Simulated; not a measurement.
# The substitutional impurity Cl_O in SiO2 (P3_221) at charge 0, part 2 of 3

Wanted: the geometry of Cl_O at charge 0 in SiO2 (P3_221), and the states that it brings. We take a cell of 72 host atoms with 1 O taken out and 1 Cl put in.

Plane-wave PAW DFT, PBEsol, HSE06 and PBE0; relaxation and single points of a defect supercell.

So far: Starting point; Relaxing the atoms, PBEsol.

## Step 2: Relaxing the atoms, PBEsol (continued)

Level of this step: plane-wave PAW DFT, PBEsol; relaxation of all atoms of a supercell; PAW set soft_1.

The steps of the relaxation:

```
step  energy less that of the first step (eV)  largest force component (eV/Å)
   1                                   0.0000                         16.1298
   2                                  -7.6862                          7.0508
   3                                 -10.8577                          1.3659
   4                                 -11.4962                          0.7380
   5                                 -11.7201                          0.4990
   6                                 -11.7925                          0.4128
   7                                 -11.9354                          0.3336
   8                                 -12.0576                          0.3535
   9                                 -12.1748                          0.4130
  10                                 -12.3063                          0.7080
  11                                 -12.3013                          0.9771
  12                                 -12.3635                          0.3473
  13                                 -12.3857                          0.2169
  14                                 -12.3827                          0.2787
  15                                 -12.4028                          0.0547
  16                                 -12.4040                          0.0387
  17                                 -12.4038                          0.0582
  18                                 -12.4050                          0.0176
```

Relaxation steps 11, 14, 17 were tried and not accepted.

The atoms that moved most (Å, from the sites as typed, ahead of the random displacement, the mean shift of all atoms taken out):

```
atom      dx      dy      dz  length
 Cl5   0.742   0.676  -0.487   1.115
 O27  -0.538   0.237  -0.442   0.736
 O15   0.049  -0.312   0.278   0.421
 O26   0.040   0.275  -0.209   0.347
Si21  -0.139   0.198  -0.242   0.343
Si11  -0.146  -0.152   0.166   0.269
 O61   0.240   0.010   0.044   0.244
Si55  -0.111   0.117  -0.170   0.234
```

The largest force component ends at 0.0176 eV/Å, within the tolerance of 0.02 eV/Å. The energy fell by 12.40 eV, counted from the randomly displaced start.

Neighbours of Cl5 at the end:

```
atom  distance (Å)
Si21         2.047
Si11         2.599
 O27         2.746
 O61         2.787
 O17         2.884
 O25         2.956
 O40         3.002
 O69         3.112
  O4         3.130
```

Among the bonds that opened: Si11–Cl5 1.62 to 2.60 Å.

## Step 3: Relaxation, HSE06

A change of functional changes the forces, most of all where a carrier localises, so the structure is relaxed again under HSE06.

The sampling is now the zone centre alone.

The input, q0_M1.hrelax/input.yaml:

```yaml
crystal:
  checkpoint: "../q0_M1.relax.run"
  host: checkpoint
basis:
  ecutwfc: 420
  xc_grid: 2
hamiltonian:
  xc: hse06
  pseudopotentials: { kind: paw, paw: { folder: soft_1 } }
kpoints:
  mp_grid: { grid: [1, 1, 1] }
magnetization:
  spin_polarized: true
  initial_magnetization: 1
  spin_locking: { lock_magnetization: hard }
scf:
  occupations: { method: fixed }
  max_iter: 100
output:
  forces: true
  charged_corrections:
    epsilon: [2.49, 2.49, 2.52]
    static_epsilon: [4.63, 4.63, 4.85]
    defect_position: [0.293754, 0.427321, 0.440657]
relax:
  f_tol: 0.03
  max_steps: 40
  escape_saddle: false
checkpoint:
  read: "../q0_M1.relax.run"
  write: "../q0_M1.hrelax.run"
  compress: false
  write_wavefunctions: true
  write_every: 100000
```

Launch:

```bash
> dft run input.yaml --threads 8 --pin off --max-ram 18841MiB --backend cpu --events-out ev --progress --plain --runs-dir out
```

Numbers of over 12 decimals in the logs are rounded to 6 here.

What it wrote:

```text
[...]
Warning: checkpoint.read: hamiltonian.xc differs: saved pbesol, current hse06; the SCF iterates under this deck's functional from the saved state
crystal.checkpoint: the structure is that of <dir>, a `relax` run, at its step 18: its result, under pbesol at a charge of 0 e; 72 atoms read, 0 with a starting moment; this deck's functional is hse06; crystal.structure_sha256 for this input is
exact exchange: scf.exx.singularity resolves to wigner_seitz, which cuts the screened interaction at the faces of the exchange supercell's Wigner-Seitz cell, so that each pair interacts once, at the shortest of its separations (the periodic images that this [...]
[...]
davidson cushion auto → on  (no smearing: the cushion is to keep the highest requested band from converging to the state above it; pin scf.eigensolver.cushion to override)
Crystal: 72 atoms, lattice volume = 923.038 Å³
Basis set: ecut = 420 eV, 18049 PW (Γ), exchange–correlation on 144×144×150 points (8 copies of the dense FFT grid, shifted against one another)
Bands: 265, of which v1, the nominal top of the filled ones, is band 193 counted from 1 (192 counted from 0)
Symmetry: 1 space group operations
[...]
k-points: 1
[...]
Starting moments: Σ|m| = 1 μB on 72 of 72 sites; this step starts from the density that it was given
[...]
iter 1 solved again at ethr=2.50e-4 eV; its pass at ethr=1.00e-1 eV (dr2=9.63e-1 eV) is discarded
[...]
SCF iter   2: F=—  HF=-43086.216970 eV  |F-HF|=—  |Δ(HF+E_count)|=   2.71e-1  Δρ=1.02e-3 (↑1.02e-3 ↓1.02e-3)  dr2=3.50e-2  dr2_m=3.59e-5  M=1.000 μB ∫|m|=1.045 μB  β_m=0.33  ethr=1.39e-5  ⟨swp⟩=4.5  Hψ=2822  notcnv=0
eigensolver tolerance schedule: the retry pair's looser diagonalisation over-reported the residual by 0.53 of it (diagonalisation noise at 0.58 of the residual, at the tolerance the schedule requests for it); [...]
SCF iter   3: F=—  HF=-43086.207886 eV  |F-HF|=—  |Δ(HF+E_count)|=   9.08e-3  Δρ=3.07e-4 (↑3.07e-4 ↓3.06e-4)  dr2=1.83e-3  dr2_m=1.62e-5  M=1.000 μB ∫|m|=1.045 μB  β_m=0.52  ethr=9.08e-6  ⟨swp⟩=3.0  Hψ=1173  notcnv=0
[...]
SCF iter   8: F=-43086.207868 eV  HF=-43086.207868 eV  |F-HF|=2.71e-8  |Δ(HF+E_count)|=   1.14e-7  Δρ=2.12e-6 (↑1.96e-6 ↓2.12e-6)  dr2=5.11e-8  dr2_m=1.01e-8  M=1.000 μB ∫|m|=1.047 μB  ethr=2.77e-10  ⟨swp⟩=4.0  Hψ=1420  notcnv=0
SCF 1 converged in 8 iterations: F = -43086.207868 eV  dr2 = 5.11e-8
[...]
Exchange kernel: α = 0.2500, screened, ω = 0.2079 Å⁻¹, Wigner–Seitz truncation, v(0) = 894.8054 eV·Å³, q-mesh 1×1×1, nearest image of the exchange supercell L = 9.90 Å, pair-density grid 45×45×54, without the augmentation charges, whose exchange is taken in [...]
Frozen-core exchange: fock
[...]
SCF iter   6: F=-43095.047339 eV  HF=-43095.047347 eV  |F-HF|=8.20e-6  |Δ(HF+E_count)|=   2.08e-4  Δρ=2.77e-5 (↑2.77e-5 ↓2.62e-5)  dr2=1.36e-5  dr2_m=2.66e-7  M=1.000 μB ∫|m|=1.064 μB  ethr=1.62e-7  ⟨swp⟩=4.0  Hψ=1499  notcnv=0
SCF 2 stopped early in 6 iterations: F = -43095.047339 eV  dr2 = 1.36e-5
  Residual-converged pass: ⟨swp⟩=4.0  Hψ=1627  notcnv=0  max |occ|·‖R‖ = 5.1e-6 eV (tolerance 6.7e-6 eV)  dr2=1.37e-5  dr2_m=2.71e-7  dr2_onsite=1.15e-6  max |Δocc| = 0.0e0
hybrid outer 1: dexx = +1.387e-1 eV, tail = 1.64e-4 eV
SCF iter   1: F=—  HF=-43095.046253 eV  |F-HF|=—  |Δ(HF+E_count)|=         —  Δρ=1.29e-5 (↑1.29e-5 ↓1.28e-5)  dr2=1.42e-6  dr2_m=6.92e-8  M=1.000 μB ∫|m|=1.064 μB  β_m=0.30  ethr=2.13e-7  ⟨swp⟩=6.0  Hψ=1397  notcnv=0
[...]
SCF iter   4: F=-43095.046257 eV  HF=-43095.046257 eV  |F-HF|=3.20e-8  |Δ(HF+E_count)|=   1.19e-7  Δρ=1.70e-6 (↑1.70e-6 ↓1.61e-6)  dr2=5.11e-8  dr2_m=2.24e-9  M=1.000 μB ∫|m|=1.064 μB  ethr=4.02e-11  ⟨swp⟩=6.5  Hψ=1561  notcnv=0  defer=22
SCF 3 converged in 4 iterations: F = -43095.046257 eV  dr2 = 5.11e-8
[...]
hybrid outer 2: dexx = +2.063e-6 eV, tail = 1.41e-7 eV, Δε = 1.26e-3 eV (about 4.02e-5 eV left of the loop's levels), ΔF = 4.58e-3 eV/Å (tail 4.86e-4)
this state was not tested for a lower state beside it, because the functional holds exact exchange (a hybrid, or Hartree-Fock), whose exchange loop this test does not read (fock_operator); [...]
relax step   1: F+E_penalty+E_count = -43095.04625725 eV  Δ(F+E_penalty+E_count) = +0.000e0 eV  max|allowed force component| = 4.866e-1 eV/Å  Δτ_max = 0.0000 Å  (18 SCF iters, accepted)
[...]
relax step   2: F+E_penalty+E_count = -43095.11948135 eV  Δ(F+E_penalty+E_count) = -7.322e-2 eV  max|allowed force component| = 3.058e-1 eV/Å  Δτ_max = 0.0244 Å  (7 SCF iters, dr2 threshold 1.48e-5 eV, accepted)
relax step   3: F+E_penalty+E_count = -43095.19893700 eV  Δ(F+E_penalty+E_count) = -7.946e-2 eV  max|allowed force component| = 5.337e-1 eV/Å  Δτ_max = 0.0378 Å  (10 SCF iters, dr2 threshold 5.85e-6 eV, accepted)
relax step   4: F+E_penalty+E_count = -43095.21488585 eV  Δ(F+E_penalty+E_count) = -1.595e-2 eV  max|allowed force component| = 3.784e-1 eV/Å  Δτ_max = 0.1029 Å  (9 SCF iters, dr2 threshold 1.00e-4 eV, accepted)
relax step   5: F+E_penalty+E_count = -43095.22292873 eV  Δ(F+E_penalty+E_count) = -8.043e-3 eV  max|allowed force component| = 4.441e-1 eV/Å  Δτ_max = 0.0894 Å  (8 SCF iters, dr2 threshold 7.20e-5 eV, accepted)
relax step   6: F+E_penalty+E_count = -43095.23955930 eV  Δ(F+E_penalty+E_count) = -1.663e-2 eV  max|allowed force component| = 7.332e-2 eV/Å  Δτ_max = 0.0181 Å  (7 SCF iters, dr2 threshold 9.92e-5 eV, accepted)
relax step   7: F+E_penalty+E_count = -43095.23956090 eV  Δ(F+E_penalty+E_count) = -1.595e-6 eV  max|allowed force component| = 7.336e-2 eV/Å  Δτ_max = 0.0000 Å  (6 SCF iters, accepted)
relax step   8: F+E_penalty+E_count = -43095.22010363 eV  Δ(F+E_penalty+E_count) = +1.946e-2 eV  max|allowed force component| = 6.029e-1 eV/Å  Δτ_max = 0.1009 Å  (13 SCF iters, rejected (line search))
relax step   9: F+E_penalty+E_count = -43095.24423759 eV  Δ(F+E_penalty+E_count) = -4.677e-3 eV  max|allowed force component| = 9.662e-2 eV/Å  Δτ_max = 0.0481 Å  (13 SCF iters, accepted)
relax step  10: F+E_penalty+E_count = -43095.19788216 eV  Δ(F+E_penalty+E_count) = +4.636e-2 eV  max|allowed force component| = 2.565e-1 eV/Å  Δτ_max = 0.0869 Å  (10 SCF iters, dr2 threshold 9.33e-6 eV, rejected (line search))
relax step  11: F+E_penalty+E_count = -43095.24295860 eV  Δ(F+E_penalty+E_count) = +1.279e-3 eV  max|allowed force component| = 3.420e-1 eV/Å  Δτ_max = 0.0435 Å  (12 SCF iters, rejected (line search))
[...]
relax step  12: F+E_penalty+E_count = -43095.24726135 eV  Δ(F+E_penalty+E_count) = -3.024e-3 eV  max|allowed force component| = 2.237e-2 eV/Å  Δτ_max = 0.0217 Å  (10 SCF iters, accepted)
hybrid SCF converged: 2 outer / 10 inner (+0 warm-up), last move |dexx| = 1.16e-5 eV, tail = 1.60e-7 eV
Magnetization: 1.0000 μB (193.0000 up, 192.0000 down)
Absolute magnetization: 1.0631 μB (∫|ρ↑−ρ↓|, with the PAW one-centre terms)
[...]
Per-site moments (μB) at R_I (Å): [(4.604427550114874e-5, 0.662691), (2.0553589835625737e-5, 0.664523), (0.00276345, 0.662348), [... 69 left out ...]
Free energy (F): -43095.247261 eV
[...]
Internal energy: -43095.247261 eV  (E = F + TS)
E sigma→0 (E₀):  -43095.247261 eV
Fermi energy:    5.235910 (↑ 5.235910, ↓ 1.301951) eV
[...]
--- Forces (eV/Å), atoms counted from 1 ---
  atom   1  Si     0.00482424     0.00531202     0.00288583
  atom   2  Si    -0.00449549    -0.00498292     0.01035195
  [... 1 atom left out ...]
  atom   4  O      0.01292197    -0.00474952     0.01354789
  atom   5  Cl     0.00007641    -0.01321203     0.00232577
  [... 1 atom left out ...]
  atom   7  O     -0.01644575     0.01814117     0.00344343
  [... 3 atoms left out ...]
  atom  11  Si     0.01744071    -0.00132364    -0.00664154
  [... 3 atoms left out ...]
  atom  15  O      0.00366804    -0.00635233     0.00475870
  [... 1 atom left out ...]
  atom  17  O     -0.01770169     0.02236386    -0.01668437
  [... 3 atoms left out ...]
  atom  21  Si     0.00994871     0.00028586    -0.01489492
  [... 3 atoms left out ...]
  atom  25  O      0.01774109     0.00271245     0.01073701
  [... 1 atom left out ...]
  atom  27  O      0.01177078     0.00266466     0.01429594
  [... 8 atoms left out ...]
  atom  36  O      0.00996937    -0.00605358    -0.00226819
  [... 36 atoms left out ...]
  max |Σ_I F_I| component: 7.09e-4 eV/Å
--- Band table (eV) ---
[...]
guard bands above this table: 25 of the run's 265 bands. The solve was not asked for them (output.publish_guard_bands: true or output.eigenvalues: true publishes all)
--- Relaxed structure (12 steps of the walk, 9 accepted, 0 SCFs on fresh bases) ---
  F+E_penalty+E_count = -43095.24726135 eV   max|allowed force component| = 2.237e-2 eV/Å
  atoms:
    - { symbol: Si, position: [-0.002158, 0.232962, 0.167004] }
    - { symbol: Si, position: [0.268252, 0.271738, 0.002115] }
    [... 1 atom left out ...]
    - { symbol: O, position: [0.076388, 0.362569, 0.275843] }
    - { symbol: Cl, position: [0.408145, 0.501044, 0.387565] }
    [... 1 atom left out ...]
    - { symbol: O, position: [0.190427, 0.115921, 0.405993] }
    [... 3 atoms left out ...]
    - { symbol: Si, position: [0.241377, 0.244383, 0.515878] }
    [... 3 atoms left out ...]
    - { symbol: O, position: [0.120970, 0.172773, 0.632266] }
    [... 1 atom left out ...]
    - { symbol: O, position: [0.414673, 0.282370, 0.561805] }
    [... 3 atoms left out ...]
    - { symbol: Si, position: [0.231449, 0.521424, 0.310751] }
    [... 3 atoms left out ...]
    - { symbol: O, position: [0.191395, 0.623881, 0.401054] }
    [... 1 atom left out ...]
    - { symbol: O, position: [0.322868, 0.606642, 0.187510] }
    [... 8 atoms left out ...]
    - { symbol: O, position: [0.365880, 0.567629, 0.724215] }
    [... 36 atoms left out ...]
```

Wall time 18 min (8 threads of Arm Neoverse V1, shared host); peak memory 2.7 GiB.

Step by step:

```
step  energy less that of the first step (eV)  largest force component (eV/Å)
   1                                   0.0000                          0.4866
   2                                  -0.0732                          0.3058
   3                                  -0.1527                          0.5337
   4                                  -0.1686                          0.3784
   5                                  -0.1767                          0.4441
   6                                  -0.1933                          0.0733
   7                                  -0.1933                          0.0734
   8                                  -0.1738                          0.6029
   9                                  -0.1980                          0.0966
  10                                  -0.1516                          0.2565
  11                                  -0.1967                          0.3420
  12                                  -0.2010                          0.0224
```

Relaxation steps 8, 10, 11 were tried and not accepted.

The atoms that moved most (Å):

```
atom      dx      dy      dz  length
 Cl5   0.022  -0.041  -0.092   0.103
 O27  -0.064   0.057   0.023   0.089
 O25   0.024  -0.060   0.053   0.084
 O24  -0.050   0.032  -0.055   0.081
 O62  -0.060  -0.022   0.048   0.080
 O40   0.058   0.025  -0.038   0.074
  O7   0.040  -0.039   0.047   0.073
 O23   0.016  -0.060  -0.037   0.072
```

The largest force component ends at 0.0224 eV/Å, within the tolerance of 0.03 eV/Å. The energy fell by 0.20 eV.

Neighbours of Cl5 at the end:

```
atom  distance (Å)
Si21         2.037
Si11         2.633
 O27         2.725
 O61         2.811
 O17         2.902
 O25         2.951
 O40         2.984
  O4         3.104
```

(Part 2 of 3 ends here.)

[Logs are printed without paths, hosts, clocks, repeated set-up lines and the standing remarks that a program may print on its own settings, such as how far it seeks lower states.]

[Hosts, paths, dates, database ids (printed as entryN), source tags and the programs' standing remarks are cut or masked in the printed files.]

[A defect's name tells the site on which it was built; relaxed atoms can leave that site.]

[For some hosts the program warned that the k-mesh of the response run may be too coarse for force constants and the static dielectric constant; such warnings are not shown here.]
